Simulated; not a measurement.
# SnS2 (Berndtite-2T): convergence and level of theory in optics

Settings are changed, step by step, from a base run on SnS2 (Berndtite-2T). The cell comes from an older database entry, whose edges can differ from later determinations, mostly by under a per cent.

Method: DFT, PBE, plane-wave PAW, default files, scalar-relativistic, independent-particle optical response without local fields.

The database entry behind the starting cell differs from later determinations by our own check (c about 0.5 % short), so it need not match the best structure at ambient conditions.

In doubt: masses and optical values from hybrid runs of this build are listed as unsure, which bears on optical spectra.

### Step 1. Set-up

The structure is trigonal, space group P-3m1 (No. 164). The conventional cell has a = 3.639 Å, b = 3.639 Å, c = 5.868 Å, α = 90.00°, β = 90.00°, γ = 120.00°. Sn has 6 S at 2.56 Å nearest. Nearest to S lie 3 Sn at 2.56 Å. Farther neighbours and most contacts between anions are not listed.

### Step 2. Spectrum

The spectrum is a sum over vertical transitions between filled and empty bands at the fixed density, so many empty bands are needed.

The input, input.yaml:

```yaml
crystal:
  lattice:
    - [3.639, 0.0, 0.0]
    - [-1.8195, 3.1514664444, 0.0]
    - [0.0, 0.0, 5.868]
  atoms:
    - { symbol: Sn, position: [0.0, 0.0, 0.0] }
    - { symbol: S, position: [0.6666666667, 0.3333333333, 0.75] }
    - { symbol: S, position: [0.3333333333, 0.6666666667, 0.25] }
kpoints:
  mp_grid: { grid: [7, 7, 4] }
scf:
  occupations: { method: fixed }
hamiltonian:
  xc: pbe
  pseudopotentials: { kind: paw }
output:
  optics:
    e_range: [0, 20]
    de: 0.05
    sigma: 0.1
    nscf_kmesh: { grid: [9, 9, 5] }
    bands: { spectra_wanted_up_to: 20 }
```

Launch:

```sh
$ dft run input.yaml --threads 4 --pin off --max-ram 8192MiB --backend cpu --events-out ev --progress --plain --runs-dir out
```

Numbers of over 12 decimals in the logs are rounded to 6 here.

The program printed:

```text
[...]
Crystal: 3 atoms, lattice volume = 67.295 Å³
Basis set: ecut = 420 eV, 1315 PW (Γ)
Bands: 17, of which v1, the nominal top of the filled ones, is band 13 counted from 1 (12 counted from 0)
[...]
Space group: P-3m1 (ITA 164), of the structure as read, at distance tolerance 4.1e-5 Å
k-points: 28 of 196
[...]
preconditioner: auto → Resta (q_TF=auto, 2.328 Å⁻¹)  ε∞=3.0  [insulator: Δε(μ)=1.456 eV  Ē_g=16.139 eV  n_scr=22 (ndim 8)  ℏωp=23.1 eV  f_vac=0.022  ε∞_Penn≈3.0]
[...]
SCF 1 converged in 9 iterations: F = -7829.397729 eV  dr2 = 2.26e-12
[...]
SCF converged after 9 iterations
Free energy (F): -7829.397729 eV
[...]
Fermi energy:    6.652985 eV
[...]
(head of the table of spectra)
# eps_inf(xx yy zz) = 8.974159 8.974159 8.396527
# eps_inf_bands = all
# eps_inf_summed_bands(xx yy zz) = 8.927793 8.927793 8.349182
# eps_inf_completed(xx yy zz) = 8.974159 8.974159 8.396527
# k_sum = mesh_cells
# eps2_relative_error = 0.0007
# eps_inf_relative_error = 0.0037
# f_sum_n_eff(xx yy zz) = 19.328797 19.328797 19.251268 of n_electrons = 26.000000
# f_sum_n_eff_momentum_only(xx yy zz) = 18.717754 18.717754 18.684039
# n_bands = 47
# n_bands_set_by = photon_energy
# valid_up_to_ev = 29.110584
# evaluated_top_ev = 53.000000
# all_electron_strengths = true
# band_completion = completed
# lanczos_steps = 7
# wanted_up_to_ev = 20.000000
# change_inside_cells = 0.0008 (estimated)
```

It took 50 s on 4 threads of Arm Neoverse V1, shared host; peak memory 0.97 GiB.

Read-outs, printed or worked out from the files:

```
electronic dielectric constant ε∞, mean over x, y and z (by symmetry where fewer were run)                                                          : 8.782
absorption onset, first axis (α over 10⁴ cm⁻¹, or the direct gap if that lies higher)                                                               : 1.936 eV
main peak of Im epsilon, first axis                                                                                                                 : 5.531 eV
photocurrent from vertical transitions in a film 500 nm thick on a perfect mirror (two passes), AM1.5G, no front reflection, all carriers collected : 15.57 mA/cm²
least direct gap on the mesh                                                                                                                        : 1.936 eV
bands summed                                                                                                                                        : 47
spectra valid up to                                                                                                                                 : 29.11 eV
program's estimate of the k-sum error in Im epsilon                                                                                                 : 0.07 %
electrons in the f-sum                                                                                                                              : 19.33
```

The Im ε has structure finer than the step of the table below, so its rows give means over 0.5 eV, whole bins alone (the curve runs from 0 to 20 eV). Peaks (eV: height): E ∥ x or y 4.35: 16.0, 5.55: 16.7, 6.35: 11.1, 8.90: 6.45; E ∥ z 2.55: 7.03, 5.60: 15.9, 6.35: 17.1.

The Im ε by photon energy; means over each step:

```
photon energy (eV)  E ∥ x or y   E ∥ z
               1.5      2.3e-4  7.4e-5
               2.0       0.689    2.04
               2.5        2.58    6.75
               3.0        4.82    5.67
               3.5        5.17    3.79
               4.0        13.3    3.29
               4.5        14.1    4.32
               5.0        14.2    7.24
               5.5        15.6    13.8
               6.0        10.5    14.5
               6.5        9.56    15.2
               7.0        6.20    9.94
               7.5        4.78    5.56
               8.0        3.19    3.52
               8.5        4.33    4.15
               9.0        5.36    5.07
               9.5        3.50    4.12
              10.0        2.79    3.50
              10.5        2.13    2.60
              11.0        1.89    1.78
              11.5        1.66    1.54
              12.0        1.28    1.38
              12.5        1.08    1.41
              13.0        1.06    1.11
              13.5        1.02   0.920
              14.0       0.845   0.671
              14.5       0.642   0.570
              15.0       0.528   0.444
              15.5       0.419   0.384
              16.0       0.374   0.406
              16.5       0.349   0.386
              17.0       0.313   0.361
              17.5       0.297   0.311
              18.0       0.252   0.295
              18.5       0.205   0.251
              19.0       0.197   0.229
              19.5       0.180   0.210
```

### Step 3. Base functional on a coarse mesh, 7×7×4

A hybrid is affordable only on a coarse mesh and without interpolation, so the base functional is run as a yardstick in that way too.

input.yaml, the sections that differ from step 2:

```yaml
kpoints:
  mp_grid: { grid: [5, 5, 3] }
scf:
  occupations: { method: fixed }
  n_extra_bands: 14
output:
  optics:
    e_range: [0, 12]
    de: 0.05
    sigma: 0.2
    nscf_kmesh: { grid: [7, 7, 4] }
    kdotp_interpolation: "off"
    bands: scf
# crystal, hamiltonian: as in step 2
```

The program printed:

```text
[...]
Crystal: 3 atoms, lattice volume = 67.295 Å³
Basis set: ecut = 420 eV, 1315 PW (Γ)
Bands: 27, of which v1, the nominal top of the filled ones, is band 13 counted from 1 (12 counted from 0)
[...]
k-points: 12 of 75
[...]
SCF 1 converged in 9 iterations: F = -7829.376952 eV  dr2 = 1.63e-12
[...]
SCF converged after 9 iterations
Free energy (F): -7829.376952 eV
[...]
Fermi energy:    6.659253 eV
[...]
(head of the table of spectra)
# eps_inf(xx yy zz) = 9.145127 9.145127 8.373220
# eps_inf_bands = summed_by_request
# eps_inf_summed_bands(xx yy zz) = 9.145127 9.145127 8.373220
# k_sum = mesh_points (output.optics.kdotp_interpolation: off)
# eps_inf_relative_error = 0.0380
# f_sum_n_eff(xx yy zz) = 15.071154 15.071154 14.887159 of n_electrons = 26.000000
# f_sum_n_eff_momentum_only(xx yy zz) = 16.729922 16.729922 16.488158
# n_bands = 27
# valid_up_to_ev = 12.555333
# evaluated_top_ev = 39.400000
# all_electron_strengths = true
```

Elapsed: 1.6 s, on 4 threads; peak memory 0.37 GiB; 4.8 s of CPU time.

Numbers from this step:

```
electronic dielectric constant ε∞, mean over x, y and z (by symmetry where fewer were run) : 8.888
least direct gap on the mesh                                                               : 1.928 eV
bands summed                                                                               : 27
spectra valid up to                                                                        : 12.56 eV
electrons in the f-sum                                                                     : 15.07
```

The sum runs over mesh points 0.28 Å⁻¹ apart with no interpolation, so peaks are partly noise of the mesh and static values carry its error.

The runs together, line E ∥ x or y. The Im ε, E ∥ x or y by photon energy; read off at these points:

```
photon energy (eV)  base run  base functional on a coarse mesh, 7×7×4
              1.00         0                                        0
              1.50         0                                  0.00365
              2.00     0.742                                     1.41
              2.50      2.48                                     3.15
              3.00      5.29                                     3.83
              3.50      4.71                                     3.65
              4.00      14.6                                     22.0
              4.35      16.0                                     12.8
              4.50      14.7                                     13.5
              5.00      15.4                                     14.9
              5.50      16.7                                     15.4
              6.00      9.76                                     10.6
              6.35      11.1                                     10.3
              6.50      9.87                                     10.5
              7.00      6.06                                     7.38
              7.50      4.85                                     5.02
              8.00      3.02                                     2.38
              8.50      4.70                                     4.94
              8.90      6.45                                     6.02
              9.00      5.58                                     5.44
              9.50      3.45                                     3.66
             10.00      2.75                                     3.08
             10.50      2.11                                     1.97
             11.00      1.92                                     1.68
             11.50      1.65                                     1.80
             12.00      1.27                                     1.24
             12.50      1.07                                        -
             13.00      1.07                                        -
             13.50      1.03                                        -
             14.00     0.839                                        -
             14.50     0.642                                        -
             15.00     0.527                                        -
             15.50     0.418                                        -
             16.00     0.380                                        -
             16.50     0.356                                        -
             17.00     0.307                                        -
             17.50     0.299                                        -
             18.00     0.252                                        -
             18.50     0.200                                        -
             19.00     0.198                                        -
             19.50     0.177                                        -
             20.00     0.147                                        -
```

ε∞ goes from 8.78 to 8.89 and the least direct gap goes from 1.94 to 1.93 eV, in 3.3 % of the base run's time. The lines are 0.2 eV wide here and 0.1 eV there, which moves peaks by itself. This run lacks the estimate for the higher bands; the summed bands alone gave 8.73 in the other.

### Step 4. Hybrid HSE06

With a share of exact exchange the empty bands move up; the electron-hole attraction is still left out at this level.

This step: DFT, HSE06, plane-wave PAW, default files, scalar-relativistic, independent-particle optical response without local fields.

input.yaml, as its differences from that of step 3:

```diff
@@ -15,3 +15,3 @@
 hamiltonian:
-  xc: pbe
+  xc: hse06
   pseudopotentials: { kind: paw }
@@ -23,3 +23,2 @@
     nscf_kmesh: { grid: [7, 7, 4] }
-    kdotp_interpolation: "off"
     bands: scf
```

The program printed:

```text
[...]
Crystal: 3 atoms, lattice volume = 67.295 Å³
Basis set: ecut = 420 eV, 1315 PW (Γ)
Bands: 27, of which v1, the nominal top of the filled ones, is band 13 counted from 1 (12 counted from 0)
[...]
k-points: 12 of 75
[...]
SCF 3 converged in 6 iterations: F = -7834.632862 eV  dr2 = 4.80e-12
[...]
SCF 4 converged in 3 iterations: F = -7834.632862 eV  dr2 = 3.26e-12
[...]
Free energy (F): -7834.632862 eV
[...]
Fermi energy:    6.011104 eV
[...]
(head of the table of spectra)
# eps_inf(xx yy zz) = 6.986952 6.986952 6.354640
# eps_inf_bands = summed_by_request
# eps_inf_summed_bands(xx yy zz) = 6.986952 6.986952 6.354640
# k_sum = mesh_points (a hybrid's exchange is known at the k-points alone)
# f_sum_n_eff(xx yy zz) = 16.944920 16.944920 16.724934 of n_electrons = 26.000000
# f_sum_n_eff_momentum_only(xx yy zz) = 14.609236 14.609236 14.442355
# n_bands = 27
# valid_up_to_ev = 11.102353
# evaluated_top_ev = 43.100000
# all_electron_strengths = true
```

The job ended after 7.8 min (4 threads; peak memory 1.2 GiB; 30 min of CPU time).

Read-outs, printed or worked out from the files:

| Item | Value |
| --- | --- |
| electronic dielectric constant ε∞, mean over x, y and z (by symmetry where fewer were run) | 6.776 |
| least direct gap on the mesh | 2.788 eV |
| spectra valid up to | 11.10 eV |
| electrons in the f-sum | 16.94 |

The sum runs over mesh points 0.28 Å⁻¹ apart with no interpolation, so peaks are partly noise of the mesh and static values carry its error.

The runs together, line E ∥ x or y. Im ε, E ∥ x or y against photon energy; read off at these points:

```
photon energy (eV)  yardstick  hybrid HSE06
              1.00          0             0
              1.50    0.00365             0
              2.00       1.41             0
              2.50       3.15        0.0258
              2.70       5.90         0.274
              3.00       3.83          1.04
              3.50       3.65          2.66
              4.00       22.0          2.47
              4.50       13.5          2.78
              5.00       14.9          17.1
              5.50       15.4          12.8
              6.00       10.6          13.0
              6.50       10.5          11.7
              6.65       9.90          13.5
              7.00       7.38          10.5
              7.50       5.02          9.73
              8.00       2.38          8.29
              8.50       4.94          5.02
              8.85       6.03          4.49
              9.00       5.44          3.90
              9.50       3.66          2.56
             10.00       3.08          5.57
             10.50       1.97          3.26
             11.00       1.68          3.03
             11.50       1.80             -
             12.00       1.24             -
```

Against “base functional on a coarse mesh, 7×7×4”: ε∞ goes from 8.89 to 6.78 and the least direct gap goes from 1.93 to 2.79 eV, at 287 times that run's time.

### Step 5. Functional LDA

Another local or semilocal functional on the same cell shows how much of the result is the choice of functional.

This step: DFT, LDA, plane-wave PAW, default files, scalar-relativistic, independent-particle optical response without local fields.

The input, input.yaml:

```yaml
crystal:
  lattice:
    - [3.639, 0.0, 0.0]
    - [-1.8195, 3.1514664444, 0.0]
    - [0.0, 0.0, 5.868]
  atoms:
    - { symbol: Sn, position: [0.0, 0.0, 0.0] }
    - { symbol: S, position: [0.6666666667, 0.3333333333, 0.75] }
    - { symbol: S, position: [0.3333333333, 0.6666666667, 0.25] }
kpoints:
  mp_grid: { grid: [7, 7, 4] }
scf:
  occupations: { method: fixed }
hamiltonian:
  xc: lda
  pseudopotentials: { kind: paw }
output:
  optics:
    e_range: [0, 20]
    de: 0.05
    sigma: 0.1
    nscf_kmesh: { grid: [9, 9, 5] }
    bands: { spectra_wanted_up_to: 20 }
```

The program printed:

```text
[...]
Crystal: 3 atoms, lattice volume = 67.295 Å³
Basis set: ecut = 420 eV, 1315 PW (Γ)
Bands: 17, of which v1, the nominal top of the filled ones, is band 13 counted from 1 (12 counted from 0)
[...]
k-points: 28 of 196
[...]
SCF 1 converged in 10 iterations: F = -7619.793055 eV  dr2 = 2.69e-13
[...]
SCF converged after 10 iterations
Free energy (F): -7619.793055 eV
[...]
Fermi energy:    6.434083 eV
[...]
(head of the table of spectra)
# eps_inf(xx yy zz) = 9.702399 9.702399 9.170582
# eps_inf_bands = all
# eps_inf_summed_bands(xx yy zz) = 9.655667 9.655667 9.122789
# eps_inf_completed(xx yy zz) = 9.702399 9.702399 9.170582
# k_sum = mesh_cells
# eps2_relative_error = 0.0007
# eps_inf_relative_error = 0.0037
# f_sum_n_eff(xx yy zz) = 19.331211 19.331211 19.244647 of n_electrons = 26.000000
# f_sum_n_eff_momentum_only(xx yy zz) = 18.800914 18.800914 18.768063
# n_bands = 47
# n_bands_set_by = photon_energy
# valid_up_to_ev = 28.856444
# evaluated_top_ev = 52.600000
# all_electron_strengths = true
# band_completion = completed
# lanczos_steps = 7
# wanted_up_to_ev = 20.000000
# change_inside_cells = 0.0008 (estimated)
```

The job ended after 50 s (4 threads; peak memory 0.96 GiB; 3.3 min of CPU time).

This step gave:

```
electronic dielectric constant ε∞, mean over x, y and z (by symmetry where fewer were run)                                                          : 9.525
absorption onset, first axis (α over 10⁴ cm⁻¹, or the direct gap if that lies higher)                                                               : 1.735 eV
main peak of Im epsilon, first axis                                                                                                                 : 5.335 eV
photocurrent from vertical transitions in a film 500 nm thick on a perfect mirror (two passes), AM1.5G, no front reflection, all carriers collected : 21.01 mA/cm²
least direct gap on the mesh                                                                                                                        : 1.721 eV
bands summed                                                                                                                                        : 47
spectra valid up to                                                                                                                                 : 28.86 eV
electrons in the f-sum                                                                                                                              : 19.33
```

The Im ε, E ∥ x or y has structure finer than the step of the table below, so its rows give means over 0.5 eV, whole bins alone (the curve runs from 0 to 20 eV). Peaks (eV: height): base run 4.35: 16.0, 5.55: 16.7, 6.35: 11.1, 8.90: 6.45; functional LDA 4.25: 16.6, 5.35: 17.0, 6.20: 11.1, 8.75: 6.27.

The runs together, line E ∥ x or y. Table of Im ε, E ∥ x or y by photon energy; means over each step:

```
photon energy (eV)  base run  functional LDA
               1.0         0               0
               1.5    2.3e-4          0.0539
               2.0     0.689            1.56
               2.5      2.58            4.00
               3.0      4.82            5.46
               3.5      5.17            7.34
               4.0      13.3            15.6
               4.5      14.1            15.1
               5.0      14.2            15.5
               5.5      15.6            14.7
               6.0      10.5            10.0
               6.5      9.56            8.36
               7.0      6.20            5.80
               7.5      4.78            4.20
               8.0      3.19            3.07
               8.5      4.33            4.87
               9.0      5.36            4.77
               9.5      3.50            3.27
              10.0      2.79            2.70
              10.5      2.13            2.13
              11.0      1.89            1.84
              11.5      1.66            1.56
              12.0      1.28            1.17
              12.5      1.08            1.07
              13.0      1.06            1.02
              13.5      1.02           0.989
              14.0     0.845           0.772
              14.5     0.642           0.614
              15.0     0.528           0.494
              15.5     0.419           0.399
              16.0     0.374           0.366
              16.5     0.349           0.336
              17.0     0.313           0.300
              17.5     0.297           0.282
              18.0     0.252           0.240
              18.5     0.205           0.200
              19.0     0.197           0.190
              19.5     0.180           0.163
```

ε∞ goes from 8.78 to 9.53, the least direct gap goes from 1.94 to 1.72 eV, the onset goes from 1.94 to 1.74 eV and the main peak goes from 5.53 to 5.34 eV, at about the same cost.

(Part 1 of 2 ends here.)

[Logs are printed without paths, hosts, clocks, repeated set-up lines and the standing remarks that a program may print on its own settings, such as how far it seeks lower states.]

[Hosts, paths, dates, database ids (printed as entryN), source tags and the programs' standing remarks are cut or masked in the printed files.]
